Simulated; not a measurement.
# Lattice dynamics of LiAg (Pm-3m)

Aim: the vibrations of LiAg (Pm-3m), their spectra, and whether the structure is stable.

Method: DFT PBEsol, scalar-relativistic, plane waves, PAW; PAW set soft_1.

**1. Starting point**

The structure is cubic, space group Pm-3m (No. 221). The conventional cell has a = 3.168 Å, b = 3.168 Å, c = 3.168 Å, α = 90.00°, β = 90.00°, γ = 90.00°. Nearest to Li lie 8 Ag at 2.74 Å. Nearest to Ag lie 8 Li at 2.74 Å. Farther neighbours are not listed.

Structure file:

```cif
data_structure
_symmetry_space_group_name_H-M 'Pm-3m'
_symmetry_Int_Tables_number 221
_cell_length_a 3.1680
_cell_length_b 3.1680
_cell_length_c 3.1680
_cell_angle_alpha 90.000
_cell_angle_beta 90.000
_cell_angle_gamma 90.000
_cell_volume 31.79
loop_
_atom_site_label
_atom_site_type_symbol
_atom_site_symmetry_multiplicity
_atom_site_Wyckoff_symbol
_atom_site_fract_x
_atom_site_fract_y
_atom_site_fract_z
_atom_site_occupancy
Li1 Li 1 a 0.00000 0.00000 0.00000 1
Ag1 Ag 1 b 0.50000 0.50000 0.50000 1
```

**2. Relaxation**

Harmonic phonons are second derivatives at a point where the forces vanish, and they are wanted at zero stress, so atoms and cell are relaxed first.

File input.yaml:

```yaml
crystal:
  lattice:
    - [3.168, 0.0, 0.0]
    - [0.0, 3.168, 0.0]
    - [0.0, 0.0, 3.168]
  atoms:
    - { symbol: Li, position: [0.0, 0.0, 0.0] }
    - { symbol: Ag, position: [0.5, 0.5, 0.5] }
kpoints:
  mp_grid: { grid: [14, 14, 14] }
hamiltonian:
  xc: pbesol
  pseudopotentials: { kind: paw, paw: { folder: soft_1 }, xc_functional: pbe }
scf:
  occupations: { method: gaussian, width: 0.1 }
output:
  forces: true
  stress: true
  eigenvalues: true
relax:
  adjacent_minimum: "off"
  f_tol: 0.005
  max_steps: 80
  cell: { stress_tol: 0.05 }
```

Started as:

```
$ dft run input.yaml --threads 4 --pin off --max-ram 10240MiB --backend cpu --events-out ev --progress --plain --runs-dir out
```

Numbers of over 12 decimals in the logs are rounded to 6 here.

What it wrote:

```text
Engine: dft, aarch64-unknown-linux-gnu
Pseudopotentials: kind: paw
Pseudopotential: Li, paw, valence charge 3, recommended cutoff 420 eV (normal), soft_1/Li.paw
Pseudopotential: Ag, paw, valence charge 19, recommended cutoff 420 eV (normal), soft_1/Ag.paw
Functional definition: PBEsol
  exchange = pbesol_x
  correlation = pbesol_c
Crystal: 2 atoms, lattice volume = 31.795 Å³
Basis set: ecut = 420 eV, 619 PW (Γ), exchange–correlation on 48×48×48 points (8 copies of the dense FFT grid, shifted against one another)
Bands: 15, of which v1, the nominal top of the filled ones, is band 11 counted from 1 (10 counted from 0)
Symmetry: 48 space group operations
Space group: Pm-3m (ITA 221), of the structure as read, at distance tolerance 3.2e-5 Å
k-points: 120 of 2744
Non-local potential: Li, projectors of the file, l = 0: 3, l = 1: 2, l = 2: 1
Non-local potential: Ag, projectors of the file, l = 0: 3, l = 1: 2, l = 2: 2, l = 3: 1
PAW form: soft (Blöchl's): semilocal exchange-correlation on the pseudo side does not see the compensation charge
PAW frozen core: Ag, regenerated for the run's functional, and the local potential with it (the file was generated under x = pbe(κ = 0.804, μ = 0.219515), c = pbe(β = 0.066725))
PAW one-centre angular grid: Li, 110 points (default); XC on 64 Gauss nodes
PAW one-centre angular grid: Ag, 590 points (default); XC on 64 Gauss nodes
Initial density: superposition of atomic densities (chi_scale 0.1, normalization cell, long waves kept (reshape's long-wave potential 0.00 eV rms))
Initial wavefunctions: pseudopotential atomic-orbital guess
Functional: x = pbesol(κ = 0.804, μ = 0.123457), c = pbesol(β = 0.046)
SCF iter   1: F=—  HF=-7726.622024 eV  |F-HF|=—  |Δ(HF+E_count)|=         —  Δρ=9.65e-2  dr2=4.09e0  ethr=3.10e-3  ⟨swp⟩=4.3  Hψ=8044  notcnv=0
preconditioner: auto → none  [metal: Δε(μ)=0.065 eV  Ē_g=9.444 eV  σ=0.100 eV  W_gap=0.33  n_scr=6 (ndim 8)  ℏωp=22.8 eV  f_vac=0.000  D(μ)=0.63/eV (n_scr^D=0)  sad-step TF]
SCF iter   2: F=—  HF=-7726.093902 eV  |F-HF|=—  |Δ(HF+E_count)|=   5.28e-1  Δρ=5.86e-2  dr2=1.68e0  ethr=3.10e-3  ⟨swp⟩=2.0  Hψ=3233  notcnv=0  defer=15
SCF iter   3: F=—  HF=-7725.678685 eV  |F-HF|=—  |Δ(HF+E_count)|=   4.15e-1  Δρ=1.25e-2  dr2=7.28e-2  ethr=3.10e-3  ⟨swp⟩=2.3  Hψ=2960  notcnv=0  defer=15
SCF iter   4: F=—  HF=-7725.660154 eV  |F-HF|=—  |Δ(HF+E_count)|=   1.85e-2  Δρ=1.06e-3  dr2=3.68e-4  ethr=3.31e-4  ⟨swp⟩=2.2  Hψ=3224  notcnv=0  defer=15
SCF iter   5: F=—  HF=-7725.660235 eV  |F-HF|=—  |Δ(HF+E_count)|=   8.10e-5  Δρ=3.84e-4  dr2=7.26e-5  ethr=1.67e-6  ⟨swp⟩=2.0  Hψ=2525  notcnv=0  defer=15
SCF iter   6: F=—  HF=-7725.660204 eV  |F-HF|=—  |Δ(HF+E_count)|=   3.10e-5  Δρ=1.03e-4  dr2=5.07e-6  ethr=3.30e-7  ⟨swp⟩=2.0  Hψ=2338  notcnv=0  defer=15
SCF iter   7: F=-7725.660203 eV  HF=-7725.660203 eV  |F-HF|=7.58e-8  |Δ(HF+E_count)|=   1.42e-6  Δρ=1.38e-5  dr2=9.00e-8  ethr=4.55e-10  ⟨swp⟩=4.2  Hψ=7265  notcnv=0
SCF 1 converged in 7 iterations: F = -7725.660203 eV  dr2 = 9.00e-8
  greatest PAW one-centre occupation: 1.001 electrons in one spin orbital (limit 2), on the Ag atom at site 1 (counted from 0), in its partial waves of l = 0
relax step   1: F+E_penalty+E_count = -7725.66020290 eV  Δ(F+E_penalty+E_count) = +0.000e0 eV  max|allowed force component| = 2.548e-29 eV/Å  Δτ_max = 0.0000 Å  P = -2.395 GPa  Ω = 31.795 Å³  (7 SCF iters, dr2 threshold 1.00e-7 eV, accepted)
Crystal: 2 atoms, lattice volume = 29.881 Å³
Basis set: ecut = 420 eV, 587 PW (Γ), exchange–correlation on 48×48×48 points (8 copies of the dense FFT grid, shifted against one another)
Initial density: handed on by an earlier stage of this run
Initial wavefunctions: those handed on with the density
iter 1 solved again at ethr=1.18e-4 eV; its pass at ethr=3.10e-3 eV (dr2=2.60e-2 eV) is discarded
SCF iter   1: F=—  HF=-7725.681579 eV  |F-HF|=—  |Δ(HF+E_count)|=         —  Δρ=7.70e-3  dr2=2.64e-2  ethr=1.18e-4  ⟨swp⟩=1.0  Hψ=11142  notcnv=0
preconditioner: auto → none  [metal: Δε(μ)=0.009 eV  Ē_g=11.055 eV  σ=0.100 eV  W_gap=0.05  n_scr=6 (ndim 8)  ℏωp=23.5 eV  f_vac=0.000  D(μ)=0.86/eV (n_scr^D=6)]
SCF iter   2: F=—  HF=-7725.677323 eV  |F-HF|=—  |Δ(HF+E_count)|=   4.26e-3  Δρ=6.92e-3  dr2=1.09e-2  ethr=1.18e-4  ⟨swp⟩=2.0  Hψ=2993  notcnv=0
SCF iter   3: F=—  HF=-7725.674334 eV  |F-HF|=—  |Δ(HF+E_count)|=   2.99e-3  Δρ=1.19e-3  dr2=2.53e-4  ethr=4.93e-5  ⟨swp⟩=2.4  Hψ=3294  notcnv=0
SCF iter   4: F=—  HF=-7725.674253 eV  |F-HF|=—  |Δ(HF+E_count)|=   8.11e-5  Δρ=1.18e-4  dr2=1.57e-6  ethr=1.15e-6  ⟨swp⟩=2.5  Hψ=3208  notcnv=0
SCF iter   5: F=—  HF=-7725.674237 eV  |F-HF|=—  |Δ(HF+E_count)|=   1.56e-5  Δρ=1.71e-5  dr2=1.28e-7  ethr=9.09e-10  ⟨swp⟩=5.5  Hψ=8447  notcnv=0
SCF iter   6: F=-7725.674237 eV  HF=-7725.674237 eV  |F-HF|=5.42e-10  |Δ(HF+E_count)|=   2.19e-8  Δρ=1.69e-6  dr2=7.32e-10  ethr=5.83e-10  ⟨swp⟩=2.2  Hψ=5939  notcnv=0
SCF 2 converged in 6 iterations: F = -7725.674237 eV  dr2 = 7.32e-10
relax step   2: F+E_penalty+E_count = -7725.67423694 eV  Δ(F+E_penalty+E_count) = -1.403e-2 eV  max|allowed force component| = 2.340e-29 eV/Å  Δτ_max = 0.0000 Å  P = +0.288 GPa  Ω = 29.881 Å³  energy of the carried Pulay correction = +4.791e-4 eV  (6 SCF iters, dr2 threshold 2.00e-7 eV, accepted)
Crystal: 2 atoms, lattice volume = 30.075 Å³
iter 1 solved again at ethr=1.03e-6 eV; its pass at ethr=3.10e-3 eV (dr2=2.26e-4 eV) is discarded
SCF iter   1: F=—  HF=-7725.674435 eV  |F-HF|=—  |Δ(HF+E_count)|=         —  Δρ=8.21e-4  dr2=3.03e-4  ethr=1.03e-6  ⟨swp⟩=2.1  Hψ=10617  notcnv=0
preconditioner: auto → none  [metal: Δε(μ)=0.031 eV  Ē_g=11.137 eV  σ=0.100 eV  W_gap=0.17  n_scr=6 (ndim 8)  ℏωp=23.5 eV  f_vac=0.000  D(μ)=0.85/eV (n_scr^D=6)]
SCF iter   2: F=—  HF=-7725.674391 eV  |F-HF|=—  |Δ(HF+E_count)|=   4.44e-5  Δρ=7.36e-4  dr2=1.23e-4  ethr=1.03e-6  ⟨swp⟩=2.2  Hψ=2680  notcnv=0
SCF iter   3: F=—  HF=-7725.674343 eV  |F-HF|=—  |Δ(HF+E_count)|=   4.83e-5  Δρ=1.29e-4  dr2=3.19e-6  ethr=5.58e-7  ⟨swp⟩=2.1  Hψ=2518  notcnv=0
SCF iter   4: F=-7725.674342 eV  HF=-7725.674342 eV  |F-HF|=7.49e-9  |Δ(HF+E_count)|=   1.06e-6  Δρ=1.46e-5  dr2=2.91e-8  ethr=9.09e-10  ⟨swp⟩=2.8  Hψ=7060  notcnv=0
SCF 3 converged in 4 iterations: F = -7725.674342 eV  dr2 = 2.91e-8
relax step   3: F+E_penalty+E_count = -7725.67434155 eV  Δ(F+E_penalty+E_count) = -1.046e-4 eV  max|allowed force component| = 2.646e-30 eV/Å  Δτ_max = 0.0000 Å  P = -0.031 GPa  Ω = 30.075 Å³  energy of the carried Pulay correction = +4.291e-4 eV  (4 SCF iters, dr2 threshold 2.00e-7 eV, accepted)
Initial wavefunctions: pseudopotential atomic-orbital guess (no wavefunctions were taken with the density)
iter 1 solved again at ethr=2.45e-9 eV; its pass at ethr=3.10e-3 eV (dr2=5.38e-7 eV) is discarded
SCF iter   1: F=—  HF=-7725.673912 eV  |F-HF|=—  |Δ(HF+E_count)|=         —  Δρ=8.91e-5  dr2=3.53e-7  ethr=2.45e-9  ⟨swp⟩=3.3  Hψ=13213  notcnv=0
preconditioner: auto → none  [metal: Δε(μ)=0.032 eV  Ē_g=11.124 eV  σ=0.100 eV  W_gap=0.18  n_scr=6 (ndim 8)  ℏωp=23.5 eV  f_vac=0.000  D(μ)=0.85/eV (n_scr^D=6)]
SCF iter   2: F=—  HF=-7725.673906 eV  |F-HF|=—  |Δ(HF+E_count)|=   5.80e-6  Δρ=4.48e-5  dr2=1.95e-7  ethr=1.60e-9  ⟨swp⟩=2.0  Hψ=3042  notcnv=0
SCF iter   3: F=—  HF=-7725.673906 eV  |F-HF|=—  |Δ(HF+E_count)|=   1.40e-7  Δρ=2.28e-5  dr2=7.45e-8  ethr=8.87e-10  ⟨swp⟩=2.0  Hψ=2510  notcnv=0
SCF iter   4: F=—  HF=-7725.673906 eV  |F-HF|=—  |Δ(HF+E_count)|=   1.08e-8  Δρ=3.14e-6  dr2=6.52e-10  ethr=3.39e-10  ⟨swp⟩=2.3  Hψ=2865  notcnv=0
SCF iter   5: F=-7725.673906 eV  HF=-7725.673906 eV  |F-HF|=0.00e0  |Δ(HF+E_count)|=   1.18e-9  Δρ=1.64e-7  dr2=3.07e-12  ethr=1.00e-12  ⟨swp⟩=3.7  Hψ=7948  notcnv=0
SCF 4 converged in 5 iterations: F = -7725.673906 eV  dr2 = 3.07e-12
relax step   4: F+E_penalty+E_count = -7725.67390618 eV  Δ(F+E_penalty+E_count) = +4.354e-4 eV  max|allowed force component| = 2.638e-30 eV/Å  Δτ_max = 0.0000 Å  P = -0.032 GPa  Ω = 30.075 Å³  stress off target by 3.20e-2 GPa  SCF on the basis re-selected at this cell (its energy is not comparable with the rows above)  (5 SCF iters)
basis re-selected at this cell: Δ(F+E_penalty+E_count) = +4.354e-4 eV, ΔP = -0.001 GPa vs the last step (what re-selecting the basis moved, of the pressure what is left beyond the Pulay correction that the steps carried, after the strain that the cell walked since its last selection, with what the two solves' SCF thresholds leave and, on support functions, any second-order correction that the steps lacked; it is no m [...]
SCF converged after 5 iterations
Free energy (F): -7725.673906 eV
Harris-Foulkes:  -7725.673906 eV  (|F-HF|=0.00e0)
Internal energy: -7725.669634 eV  (E = F + TS)
E sigma→0 (E₀):  -7725.671770 eV
Entropy (-TS):   -0.004272 eV (-2.136 meV/atom)
Fermi energy:    10.781237 eV
--- Per-component energies (eV) ---
  E_band       = -421.945298
  E_kinetic    = 485.077420
  E_local      = -2819.899804  (includes V_loc(G=0)·N_el)
  E_nonlocal   = 14.830088
  E_hartree    = 1313.963917
  E_xc         = -167.053940
  E_vxc        = -212.559620  (∫ρ·V_xc dr)
  E_paw        = -3910.778202  (= ΣΔE_a)
  E_vpaw       = -517.321779  (= ΣTr[D̂ρ^β])
  E_aug_tail   = 0.000619  (compensation charges beyond the density's cutoff)
  E_ewald      = -2642.132472
  E_core_change = 0.322740  (= ΣΔE_core)
  E_smearing   = -0.004272  (= −TS)
  E_closure    = -0.000000  (closes the sum)
  Σ components = -7725.673906   (vs F -7725.673906, Δ=0.00e0)
--- Forces (eV/Å), atoms counted from 1 ---
  atom   1  Li    -0.00000000    -0.00000000     0.00000000
  atom   2  Ag     0.00000000     0.00000000     0.00000000
  max |Σ_I F_I| component: 5.24e-30 eV/Å
--- Stress (GPa, compression-positive) ---
       -0.031955       0.000000      -0.000000
        0.000000      -0.031955      -0.000000
       -0.000000      -0.000000      -0.031955
  P = ⅓ Tr σ = -0.0320 GPa (-0.320 kbar)
--- Band table (eV; the first three rows and the last of 120) ---
  k-point 0: bands = [... 7 lower, 5.3031, 6.8583, 6.8583, 6.8583, 17.8120, 17.8120, 17.8120, 22.7415]
  k-point 1: bands = [... 7 lower, 5.3426, 6.8263, 6.8263, 6.8610, 17.2559, 17.9344, 17.9344, 22.7289]
  k-point 2: bands = [... 7 lower, 5.4888, 6.7385, 6.7385, 6.8684, 16.0394, 18.2931, 18.2931, 22.6919]
  k-point 119: bands = [... 7 lower, 5.2970, 7.3973, 7.3973, 15.2306, 15.2306, 15.2306, 17.3036, 17.3036]
--- Relaxed structure (3 steps of the walk, 3 accepted, 1 SCFs on fresh bases) ---
  F+E_penalty+E_count = -7725.67390618 eV   max|allowed force component| = 2.638e-30 eV/Å   (the final SCF, on the basis selected at the relaxed cell)
  cell:  # Å, volume = 30.0753 Å³
    - [3.109832, 0, 0]
    - [0, 3.109832, 0]
    - [0, 0, 3.109832]
  atoms:
    - { symbol: Li, position: [0, 0, 0] }
    - { symbol: Ag, position: [0.5, 0.5, 0.5] }
```

Elapsed: 4 s, on 4 threads of Arm Neoverse V1, shared host; peak memory 0.36 GiB; 14 s of CPU time.

Step by step:

```
step  energy less that of the first step (eV)  largest force component (eV/Å)  pressure (GPa)  volume (Å³)
   1                                   0.0000                          0.0000           -2.39        31.79
   2                                  -0.0140                          0.0000            0.29        29.88
   3                                  -0.0141                          0.0000           -0.03        30.08
  4*                                  -0.0137                          0.0000           -0.03        30.08
```

Relaxation steps marked * repeat the geometry before them on a plane-wave basis chosen anew for their cell, so energy and pressure can jump there.

Forces are held to the 48 operations that the run works with; a distortion that breaks them can't arise in this run.

```
conventional cell, symmetrised  before  after  change
                         a (Å)   3.168  3.110  -1.8 %
                         b (Å)   3.168  3.110  -1.8 %
                         c (Å)   3.168  3.110  -1.8 %
              volume (Å³/atom)   15.90  15.04  -5.4 %
```

Final coordinates:

```
Li Ag
1.0
     3.10983    0.00000    0.00000
     0.00000    3.10983    0.00000
     0.00000    0.00000    3.10983
Li Ag
1 1
Direct
  0.00000 0.00000 0.00000
  0.50000 0.50000 0.50000
```

Numbers from this step:

- pressure: -0.03196 GPa
- volume per atom: 15.04 Å³
- gap on the k-mesh: 0 eV

In this step the volume went from 15.90 to 15.04 Å³/atom.

**3. Tight relaxation**

Phonons need a cell at rest on their own settings, so the relaxation is repeated with tight tolerances on forces and stress on the k mesh and occupations of the first response run.

input.yaml, the sections that differ from step 2:

```yaml
crystal:
  lattice:
    - [3.109831669, 0.0, 0.0]
    - [0.0, 3.109831669, 0.0]
    - [0.0, 0.0, 3.109831669]
  atoms:
    - { symbol: Li, position: [0.0, 0.0, 0.0] }
    - { symbol: Ag, position: [0.5, 0.5, 0.5] }
kpoints:
  mp_grid: { grid: [16, 16, 16] }
scf:
  occupations: { method: methfessel_paxton, width: 0.2 }
relax:
  adjacent_minimum: "off"
  f_tol: 0.001
  max_steps: 60
  cell: { stress_tol: 0.01 }
# hamiltonian, output: as in step 2
```

What it wrote:

```text
[...]
Crystal: 2 atoms, lattice volume = 30.075 Å³
Basis set: ecut = 420 eV, 619 PW (Γ), exchange–correlation on 48×48×48 points (8 copies of the dense FFT grid, shifted against one another)
Bands: 15, of which v1, the nominal top of the filled ones, is band 11 counted from 1 (10 counted from 0)
Symmetry: 48 space group operations
[...]
k-points: 165 of 4096
[...]
k-point 164: bands = [... 7 lower, 5.2967, 7.3970, 7.3970, 15.2270, 15.2270, 15.2270, 17.2994, 17.2994]
--- Relaxed structure (2 steps of the walk, 2 accepted, 1 SCFs on fresh bases) ---
[...]
cell:  # Å, volume = 30.0827 Å³
    - [3.110085, 0, 0.0]
    - [0, 3.110085, 0.0]
    - [0.0, 0.0, 3.110085]
  atoms:
    - { symbol: Li, position: [0, 0, 0] }
    - { symbol: Ag, position: [0.500000, 0.500000, 0.500000] }
[key lines of the parts left out:]
SCF converged after 4 iterations
Free energy (F): -7725.675251 eV
Fermi energy:    10.764764 eV
P = ⅓ Tr σ = -0.0006 GPa (-0.006 kbar)
```

It took 3.8 s on 4 threads; peak memory 0.38 GiB.

Little changed from the start: no atom moved by 0.005 Å and no cell edge by 0.1 %.

Numbers from this step:

| Property | Result |
| --- | --- |
| pressure | -6.40e-4 GPa |

The forces vanish by symmetry and the pressure is -0.001 GPa, within the tolerances set. The cell now holds 15.04 Å³/atom.

**4. Linear response at the zone centre**

The zone centre comes first: it holds the modes that light can see, as far as symmetry allows. No field response is asked, since the mesh shows no gap.

input.yaml, the sections that differ from step 3:

```yaml
crystal:
  lattice:
    - [3.1100846828, 0.0, 0.0]
    - [0.0, 3.1100846828, 0.0]
    - [0.0, 0.0, 3.1100846828]
  atoms:
    - { symbol: Li, position: [0.0, 0.0, 0.0] }
    - { symbol: Ag, position: [0.5, 0.5, 0.5] }
output:
  eigenvalues: true
phonons:
  method: dfpt
# kpoints, hamiltonian, scf: as in step 3
# relax: removed
```

What it wrote:

```text
[...]
Crystal: 2 atoms, lattice volume = 30.083 Å³
Basis set: ecut = 420 eV, 619 PW (Γ), exchange–correlation on 48×48×48 points (8 copies of the dense FFT grid, shifted against one another)
Bands: 15, of which v1, the nominal top of the filled ones, is band 11 counted from 1 (10 counted from 0)
Symmetry: 48 space group operations
k-points: 405 of 4096 (irreducible under 8 space group operations, time reversal used)
[...]
SCF iter   1: F=—  HF=-7726.710373 eV  |F-HF|=—  |Δ(HF+E_count)|=         —  Δρ=1.04e-1  dr2=4.38e0  ethr=3.10e-3  ⟨swp⟩=4.1  Hψ=26701  notcnv=0
[...]
SCF iter   9: F=-7725.675251 eV  HF=-7725.675251 eV  |F-HF|=9.09e-13  |Δ(HF+E_count)|=  5.55e-11  S|Δr|=    0.00e0  Δρ=7.10e-8  dr2=2.05e-12  ethr=1.00e-12  ⟨swp⟩=5.5  Hψ=24390  notcnv=0
SCF 1 converged in 9 iterations: F = -7725.675251 eV  dr2 = 2.05e-12
[...]
DFPT response loops at Γ: preconditioner auto → Kerker (q_TF=auto, 2.590 Å⁻¹) (partly filled bands, converged f_vac=0.000); β = 1.00, the filter's whole step (`scf.mixing.beta` (0.50) is not read by the response loops under this deck's `scf.mixing.preconditioner`; to damp them name `kerker` or `kerker_dos`, under which they read `scf.mixing.beta`, and type it under 1.00, their step now; both keys bind the ground state too); Broyden in place of MSR1
SCF converged after 9 iterations
[...]
Free energy (F): -7725.675251 eV
[...]
Internal energy: -7725.674559 eV  (E = F + TS)
E sigma→0 (E₀):  -7725.675078 eV
Entropy (-TS):   -0.000692 eV (-0.346 meV/atom)
Fermi energy:    10.764764 eV
[...]
--- Band table (eV; the first three rows and the last of 405) ---
  k-point 0: bands = [... 7 lower, 5.3032, 6.8579, 6.8579, 6.8579, 17.8077, 17.8077, 17.8077, 22.7367]
  k-point 1: bands = [... 7 lower, 5.3331, 6.8333, 6.8333, 6.8599, 17.3714, 17.9014, 17.9014, 22.7271]
  k-point 2: bands = [... 7 lower, 5.4383, 6.7643, 6.7643, 6.8658, 16.3686, 18.1778, 18.1778, 22.6985]
  k-point 404: bands = [... 7 lower, 5.2967, 7.3970, 7.3970, 15.2270, 15.2270, 15.2270, 17.2994, 17.2994]
--- Phonons (Γ-DFPT): 2 representative perturbations + reference, on 405 of 4096 k-points (Σ response iterations 7) ---
  k mesh reduced under 8 symmetry operations, with k and −k counted as one. Each operation leaves every solved perturbation unchanged. A smaller set is not used because it would not reduce the number of displacements times k-points to solve
  ASR residual: 3.356e-5 → 0.000e0 eV/Å²; symmetrization residual: 2.117e-7 eV/Å²
  ASR residual per site (eV/Å²): 1.02e-5 3.36e-5
  Γ frequencies (cm⁻¹): 0.00 0.00 0.00 337.62 337.62 337.62
  non-analytic LO–TO correction: not included (Born effective charges unavailable; polar crystals: no LO–TO splitting at Γ)
```

Elapsed: 13 s, on 4 threads; peak memory 0.72 GiB.

Numbers from this step:

| Property | Result |
| --- | --- |
| sum-rule residual before enforcement | 3.36e-5 eV/Å² |
| point group | m-3m |
| highest optical mode at the zone centre (no LO-TO term) | 337.6 cm⁻¹ |
| lowest optical zone-centre mode | 337.6 cm⁻¹ |

Patterns of degenerate modes are one choice out of their space. Modes at Γ, with each element's share of the kinetic energy:

```
mode  frequency (cm⁻¹)  symmetry  Li %  Ag %
   1               0.0  acoustic     6    94
   2               0.0  acoustic     6    94
   3               0.0  acoustic     6    94
   4             337.6       T1u    94     6
   5             337.6       T1u    94     6
   6             337.6       T1u    94     6
```

Displacements in mode 4 (337.6 cm⁻¹), the largest set to 1:
```
Li1  0.00  1.00  0.00
Ag2  0.00 -0.06  0.00
```

Before it was imposed, the acoustic sum rule was missed by 3.4e-5 eV/Å². Small misses are needed for a sound result but don't prove that mesh and cutoff are converged. The lowest optical mode is real, 338 cm⁻¹.

(Continued in part 2 of 2.)

[Logs are printed without paths, hosts, clocks, repeated set-up lines and the standing remarks that a program may print on its own settings, such as how far it seeks lower states.]

[Hosts, paths, dates, database ids (printed as entryN), source tags and the programs' standing remarks are cut or masked in the printed files.]
